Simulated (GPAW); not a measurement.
## Near-edge structure at the O K edge of Sr2Mn2O5 (Cmmm)

What does one-electron theory with a core hole give for the O K edge of Sr2Mn2O5 (Cmmm)?

Method: X-ray absorption from dipole matrix elements to empty bands, plane-wave PAW LDA, in GPAW 26.7.0.

### Step 1. The structure

It takes space group Cmmm (No. 65, orthorhombic). Conventional cell: a = 7.810 Å, b = 8.386 Å, c = 3.706 Å, α = 90.00°, β = 90.00°, γ = 90.00°. Sr has 10 O at 2.70 to 2.86 Å nearest. Nearest to Mn lie 6 O at 1.85 to 2.29 Å. Nearest to Mn lie 4 O at 1.90 Å. Nearest to O lie 2 Mn at 1.90 to 2.29 Å and 4 Sr at 2.70 Å. Nearest to O lie 2 Mn at 1.90 to 2.00 Å and 4 Sr at 2.80 Å. Nearest to O lie 2 Mn at 1.85 Å and 4 Sr at 2.86 Å. Farther neighbours and most contacts between anions are not listed.

Coordinates:

```cif
data_structure
_symmetry_space_group_name_H-M 'Cmmm'
_symmetry_Int_Tables_number 65
_cell_length_a 7.8098
_cell_length_b 8.3861
_cell_length_c 3.7058
_cell_angle_alpha 90.000
_cell_angle_beta 90.000
_cell_angle_gamma 90.000
_cell_volume 242.70
loop_
_atom_site_label
_atom_site_type_symbol
_atom_site_symmetry_multiplicity
_atom_site_Wyckoff_symbol
_atom_site_fract_x
_atom_site_fract_y
_atom_site_fract_z
_atom_site_occupancy
Sr1 Sr 4 f 0.25000 0.75000 0.50000 1
Mn1 Mn 2 b 0.50000 0.00000 0.00000 1
Mn2 Mn 2 a 0.00000 0.00000 0.00000 1
O1 O 4 i 0.50000 0.27302 0.00000 1
O2 O 4 g 0.75655 0.00000 0.00000 1
O3 O 2 c 0.50000 0.00000 0.50000 1
```

### Step 2. The field without a hole

The ground state comes first: it tells whether the system has a gap, which decides how the excited electron is treated.

scf.py reads:

```python
import numpy as np
from ase import Atoms
from ase.parallel import parprint, paropen
from gpaw import GPAW, PW, FermiDirac, Mixer, MixerDif, setup_paths
from gpaw.test import gen
setup_paths.insert(0, '.')
gen('O', name='nch1s', xcname='LDA', corehole=(1, 0, 0), write_xml=True)
from gpaw.mpi import world
world.barrier()

atoms = Atoms('Sr2Mn2O5',
    cell=[[3.9048975, -4.19304, 0],
     [3.9048975, 4.19304, 0],
     [0, 0, 3.7057635]],
    scaled_positions=[[0.5, 0, 0.5],
     [0, 0.5, 0.5],
     [0.5, 0.5, 0],
     [0, 0, 0],
     [0.22697925, 0.77302075, 0],
     [0.77302075, 0.22697925, 0],
     [0.756553, 0.756553, 0],
     [0.243447, 0.243447, 0],
     [0.5, 0.5, 0.5]],
    magmoms=[0.0, 0.0, 4.0, 4.0, 0.0, 0.0, 0.0, 0.0, 0.0],
    pbc=True)
atoms.calc = calc = GPAW(legacy_gpaw=True, mode=PW(500), xc='LDA', setups={4: 'nch1s'},
    kpts={'size': (3, 3, 5), 'gamma': True}, occupations=FermiDirac(0.05),
    charge=0, mixer=MixerDif(0.05, 8, 50), maxiter=150,
    convergence={'density': 0.0001}, txt='scf.txt')
energy = atoms.get_potential_energy() + calc.get_reference_energy()
ef = calc.get_fermi_level()
out = dict(energy=energy, fermi=ef, forces=atoms.get_forces().tolist(), magmoms=atoms.get_magnetic_moments().tolist())
parprint(f'all-electron energy {energy:.4f} eV, Fermi level {ef:.4f} eV')
ev = np.array([[calc.get_eigenvalues(k, s) for k in range(len(calc.get_ibz_k_points()))] for s in range(calc.get_number_of_spins())])
out['homo'], out['lumo'], out['counts'] = ev[ev < ef].max(), ev[ev > ef].min(), sorted(set((ev < ef).sum((0, 2)).tolist()))
out['filled'] = (ev[:, 0] < ef).sum(1).tolist()
import json
with paropen('out.json', 'w') as f:
    json.dump(out, f)
```

Command:

```console
$ OMP_NUM_THREADS=1 mpirun -n 4 gpaw python scf.py
```

Numbers of over 12 decimals in the logs are rounded to 6 here.

Output:

```text
Input parameters:
  convergence: {density: 0.0001}
  kpts: {gamma: True,
         size: (3, 3, 5)}
  maxiter: 150
  mixer: {backend: pulay,
          beta: 0.05,
          method: difference,
          nmaxold: 8,
          weight: 50}
  mode: {ecut: 500.0,
         name: pw}
  occupations: {fixmagmom: False,
                name: fermi-dirac,
                width: 0.05}
  setups: {4: nch1s}

Initialize ...

[... PAW data sets ...]

Reference energy: -245843.954417  # eV

Spin-polarized calculation.
Initial magnetic moment: 8.000000

[... convergence settings ...]
Symmetries present (total): 4
  [... symmetry matrices ...]

45 k-points: 3 x 3 x 5 Monkhorst-Pack grid
12 k-points in the irreducible part of the Brillouin zone
       k-points in crystal coordinates                weights
   0:     0.00000000    0.00000000    0.00000000          1/45
   1:     0.00000000    0.00000000    0.20000000          2/45
   2:     0.00000000    0.00000000    0.40000000          2/45
   3:     0.33333333   -0.33333333    0.00000000          2/45
   4:     0.33333333   -0.33333333    0.20000000          4/45
   5:     0.33333333   -0.33333333    0.40000000          4/45
   6:     0.33333333    0.00000000    0.00000000          4/45
   7:     0.33333333    0.00000000    0.20000000          8/45
   8:     0.33333333    0.00000000    0.40000000          8/45
   9:     0.33333333    0.33333333    0.00000000          2/45
          ...
  11:     0.33333333    0.33333333    0.40000000          4/45

Wave functions: Plane wave expansion
  Cutoff energy: 500.000 eV
  Number of coefficients (min, max): 3067, 3100
  Pulay-stress correction: 0.000000 eV/Ang^3 (de/decut=0.000000)
  Using FFTW library
  Wavefunction extrapolation:
    Improved wavefunction reuse through dual PAW basis

Occupation numbers: Fermi-Dirac:
  width: 0.0500  # eV

Eigensolver
   Davidson(niter=2)

Densities:
  Coarse grid: 30*30*20 grid
  Fine grid: 60*60*40 grid
  Total Charge: 0.000000

Density mixing:
  Method: difference
  Backend: pulay
  Linear mixing parameter: 0.05
  old densities: 8
  Width of damping distribution: 1.1
  Damping of long wavelength oscillations: 50

[... Hamiltonian set-up ...]
Number of atoms: 9
Number of atomic orbitals: 56
Number of bands in calculation: 56
Number of valence electrons: 80
Bands to converge: occupied

... initialized

Initializing position-dependent things.

Density initialized from atomic densities
Creating initial wave functions:
  56 bands from LCAO basis set

              Sr
                  O
            Sr     O
        Mn   O    Mn   O
                O

Atomic positions and initial magnetic moments

Positions:
   0 Sr     1.952449   -2.096520    1.852882    ( 0.0000,  0.0000,  0.0000)
   1 Sr     1.952449    2.096520    1.852882    ( 0.0000,  0.0000,  0.0000)
   2 Mn     3.904898    0.000000    0.000000    ( 0.0000,  0.0000,  4.0000)
   3 Mn     0.000000    0.000000    0.000000    ( 0.0000,  0.0000,  4.0000)
   4 O      3.904898    2.289574    0.000000    ( 0.0000,  0.0000,  0.0000)
   5 O      3.904898   -2.289574    0.000000    ( 0.0000,  0.0000,  0.0000)
   6 O      5.908524   -0.000000    0.000000    ( 0.0000,  0.0000,  0.0000)
   7 O      1.901271   -0.000000    0.000000    ( 0.0000,  0.0000,  0.0000)
   8 O      3.904898    0.000000    1.852882    ( 0.0000,  0.0000,  0.0000)

Unit cell:
           periodic     x           y           z      points  spacing
  1. axis:    yes    3.904898   -4.193040    0.000000    30     0.1905
  2. axis:    yes    3.904898    4.193040    0.000000    30     0.1905
  3. axis:    yes    0.000000    0.000000    3.705764    20     0.1853

  Lengths:   5.729730   5.729730   3.705764
  Angles:   90.000000  90.000000  94.075701

Effective grid spacing dv^(1/3) = 0.1889

iter:   1   -78.167578                   +8.0189
iter:   2   -76.513977   -0.94  -1.07    +7.9560
iter:   3   -73.090290   -0.98  -1.14    +7.9204
iter:   4   -73.065189   -2.27  -1.45    +7.9025
iter:   5   -74.907889   -1.28  -1.46    +7.6991
iter:   6   -72.891013   -1.69  -1.56    +7.4883
iter:   7   -72.765810   -2.50  -1.88    +7.4598
iter:   8   -72.772831   -3.82  -2.00    +7.4265
iter:   9   -72.733078c  -2.70  -2.02    +7.2645
iter:  10   -72.712576   -3.34  -2.36    +7.3563
iter:  11   -72.718515c  -3.90  -2.62    +7.4268
iter:  12   -72.716078c  -4.06  -2.76    +7.4305
iter:  13   -72.716270c  -5.18  -2.91    +7.4506
iter:  14   -72.717782c  -4.73  -2.96    +7.5098
iter:  15   -72.719060c  -4.75  -2.96    +7.4891
iter:  16   -72.715556c  -4.28  -2.83    +7.5241
[...]
iter:  32   -72.714752c  -7.50c -3.53    +7.4876
iter:  33   -72.714797c  -5.78  -3.53    +7.4900
iter:  34   -72.714819c  -6.13  -3.85    +7.4874
iter:  35   -72.714949c  -6.91  -4.00    +7.4963
iter:  36   -72.715290c  -6.22  -4.19c   +7.5221
iter:  37   -72.715190c  -5.86  -4.04c   +7.5375
iter:  38   -72.715136c  -7.14  -4.33c   +7.5269
iter:  39   -72.715095c  -6.83  -4.33c   +7.5178
iter:  40   -72.715096c  -8.35c -4.46c   +7.5189

Converged after 40 iterations.

Dipole moment: (-0.000000, 0.000000, 0.000000) |e|*Ang

Total magnetic moment: (0.000000, 0.000000, 7.518867)
Local magnetic moments:
   0 Sr ( 0.000000,  0.000000,  0.005513)
   1 Sr ( 0.000000,  0.000000,  0.005513)
   2 Mn ( 0.000000,  0.000000,  3.228171)
   3 Mn ( 0.000000,  0.000000,  3.252287)
   4 O  ( 0.000000,  0.000000,  0.066319)
   5 O  ( 0.000000,  0.000000,  0.066319)
   6 O  ( 0.000000,  0.000000,  0.069298)
   7 O  ( 0.000000,  0.000000,  0.069298)
   8 O  ( 0.000000,  0.000000,  0.099961)

Energy contributions relative to reference atoms: (reference = -245843.954417)

Kinetic:        +24.040781
Potential:      -23.774018
External:        +0.000000
XC:             -72.705248
Entropy (-ST):   -0.031575
Local:           -0.260824
SIC:             +0.000000
--------------------------
Free energy:    -72.730884
Extrapolated:   -72.715096

Spin contamination: 0.078905 electrons
Showing only first 2 kpts
                      Up                     Down
 Kpt  Band  Eigenvalues  Occupancy  Eigenvalues  Occupancy
  0    38      4.31407    1.00000      6.54965    0.00000
  0    39      4.64821    1.00000      6.55725    0.00000
  0    40      4.67792    1.00000      7.46977    0.00000
  0    41      5.32315    0.99995      7.94679    0.00000

  1    38      4.70295    1.00000      7.02434    0.00000
  1    39      4.70341    1.00000      7.12371    0.00000
  1    40      4.75006    1.00000      7.51191    0.00000
  1    41      5.35596    0.99991      7.97284    0.00000

Fermi level: 5.82073

No gap
No difference between direct/indirect transitions

Forces in eV/Ang:
  0 Sr    0.00000    0.00000    0.00000
  1 Sr   -0.00000    0.00000    0.00000
  2 Mn    0.00000    0.00000    0.00000
  3 Mn    0.00000   -0.00000    0.00000
  4 O     0.00000    0.02142    0.00000
  5 O     0.00000   -0.02142    0.00000
  6 O    -0.25186    0.00000    0.00000
  7 O     0.25186    0.00000    0.00000
  8 O     0.00000    0.00000    0.00000
Scalar-relativistic atomic LDA calculation for O (Oxygen, Z=8)
Core hole in 1s state (1s occupation: 2.0)
300 radial gridpoints.
|------------------------------------------------|
|------------------------------------------------|
[... the atom generator's iteration count ...]

Energy contributions:
-------------------------
Kinetic:      +74.266897
XC:            -7.772280
Potential:   -141.018865
-------------------------
Total:        -74.524248

state      eigenvalue         ekin         rmax
-----------------------------------------------
1s^2.0 :   -18.772897    28.821965        0.130
2s^2.0 :    -0.872866     3.204810        0.874
2p^4.0 :    -0.337925     2.553337        0.813
-----------------------------------------------
(units: Bohr and Hartree)

Generating PAW setup
Kinetic energy of the core from tauc = 57.689706
Cutoffs:
rc(s)=1.300
rc(p)=1.130
rc(d)=1.170
rc(vbar)=1.300
rc(comp)=1.260
rc(nct)=1.300

Kinetic energy of the core states: 57.643930
Charge: 0.0
Core electrons: 2.0
Valence electrons: 6.0
Pseudo-core charge: 0.000776
Shape function alpha=6.299
Pseudo-electron charge 5.666261
state    eigenvalue         norm
--------------------------------
2s(2) :    -0.872866     1.079797
*s    :     0.127134
2p(4) :    -0.337925     0.876472
*p    :     0.662075
*d    :     0.000000
--------------------------------

Diagonalizing with gridspacing h=0.050

state   all-electron     PAW
-------------------------------
2s:      -0.872866    -0.873954
2p:      -0.337925    -0.341740
*d:                    0.050276
*f:                    0.077289
-------------------------------
all-electron energy -245916.6695 eV, Fermi level 5.8207 eV
```

Run time: 51 s. Hardware: 4 MPI ranks of Arm Neoverse V2, shared host; peak memory 0.31 GiB.

The mesh shows no gap, so the system is treated as a metal and the core electron is put at the Fermi level (neutral cell).

Site moments (μB): 0.01, 0.01, 3.23, 3.25, 0.07, 0.07, 0.07, 0.07, 0.10.

### Step 3. Reference energy of the supercell

The photon energy needs a difference of total energies, so the cell and mesh of the coming hole run are first run without a hole.

Edit scf.py of step 2 so:

```diff
@@ -10,19 +10,28 @@
 
-atoms = Atoms('Sr2Mn2O5',
-    cell=[[3.9048975, -4.19304, 0],
-     [3.9048975, 4.19304, 0],
-     [0, 0, 3.7057635]],
-    scaled_positions=[[0.5, 0, 0.5],
-     [0, 0.5, 0.5],
+atoms = Atoms('Sr4Mn4O10',
+    cell=[[3.9048975, -4.19304, 3.7057635],
+     [3.9048975, 4.19304, 3.7057635],
+     [-3.9048975, -4.19304, 3.7057635]],
+    scaled_positions=[[0.5, 0, 0],
+     [0.5, 0.5, 0.5],
+     [0, 0.5, 0],
+     [0, 0, 0.5],
+     [0.5, 0, 0.5],
      [0.5, 0.5, 0],
      [0, 0, 0],
+     [0, 0.5, 0.5],
+     [0.22697925, 0.27302075, 0.5],
      [0.22697925, 0.77302075, 0],
+     [0.77302075, 0.72697925, 0.5],
      [0.77302075, 0.22697925, 0],
-     [0.756553, 0.756553, 0],
-     [0.243447, 0.243447, 0],
-     [0.5, 0.5, 0.5]],
-    magmoms=[0.0, 0.0, 4.0, 4.0, 0.0, 0.0, 0.0, 0.0, 0.0],
+     [0.756553, 0, 0.243447],
+     [0.756553, 0.5, 0.743447],
+     [0.243447, 0, 0.756553],
+     [0.243447, 0.5, 0.256553],
+     [0.5, 0.25, 0.75],
+     [0.5, 0.75, 0.25]],
+    magmoms=[0.0, 0.0, 0.0, 0.0, 4.0, 4.0, 4.0, 4.0, 0.0, 0.0, 0.0, 0.0, 0.0, 0.0, 0.0, 0.0, 0.0, 0.0],
     pbc=True)
-atoms.calc = calc = GPAW(legacy_gpaw=True, mode=PW(500), xc='LDA', setups={4: 'nch1s'},
-    kpts={'size': (3, 3, 5), 'gamma': True}, occupations=FermiDirac(0.05),
+atoms.calc = calc = GPAW(legacy_gpaw=True, mode=PW(500), xc='LDA', setups={8: 'nch1s'},
+    kpts={'size': (3, 3, 3), 'gamma': True}, occupations=FermiDirac(0.1),
     charge=0, mixer=MixerDif(0.05, 8, 50), maxiter=150,
```

Output:

```text
Input parameters:
  convergence: {density: 0.0001}
  kpts: {gamma: True,
         size: (3, 3, 3)}
  maxiter: 150
  mixer: {backend: pulay,
          beta: 0.05,
          method: difference,
          nmaxold: 8,
          weight: 50}
  mode: {ecut: 500.0,
         name: pw}
  occupations: {fixmagmom: False,
                name: fermi-dirac,
                width: 0.1}
  setups: {8: nch1s}

Initialize ...

[...]
2s(2) :    -0.872866     1.079797
*s    :     0.127134
2p(4) :    -0.337925     0.876472
*p    :     0.662075
*d    :     0.000000
--------------------------------

Diagonalizing with gridspacing h=0.050

state   all-electron     PAW
-------------------------------
2s:      -0.872866    -0.873954
2p:      -0.337925    -0.341740
*d:                    0.050276
*f:                    0.077289
-------------------------------
all-electron energy -491833.3836 eV, Fermi level 5.8312 eV
[key lines of the parts left out:]
Converged after 27 iterations.
Dipole moment: (-0.000000, -0.000000, -0.000000) |e|*Ang
Free energy:   -145.592389
Fermi level: 5.83117
```

Elapsed: 2.4 min, on 4 MPI ranks; peak memory 0.56 GiB; 9.5 min of CPU time.

Reference energy: -491833.384 eV with the cores included.

(Continued in part 2 of 3.)

[Banner, clock and machine lines of the logs are left out without a mark of their own.]

[Logs are printed without paths, hosts, clocks, repeated set-up lines and the standing remarks that a program may print on its own settings, such as how far it seeks lower states.]

[Hosts, paths, dates, database ids (printed as entryN), source tags and the programs' standing remarks are cut or masked in the printed files.]

[Lists of maxima count a maximum above −3 eV only where it reaches 4 % of the highest in the window and stands out from its surroundings by 2 % of it (1.5 % where it reaches 55 %); shoulders and weaker maxima are passed over, and of the rest the first, up to two pre-edge ones and the few strongest are named.]
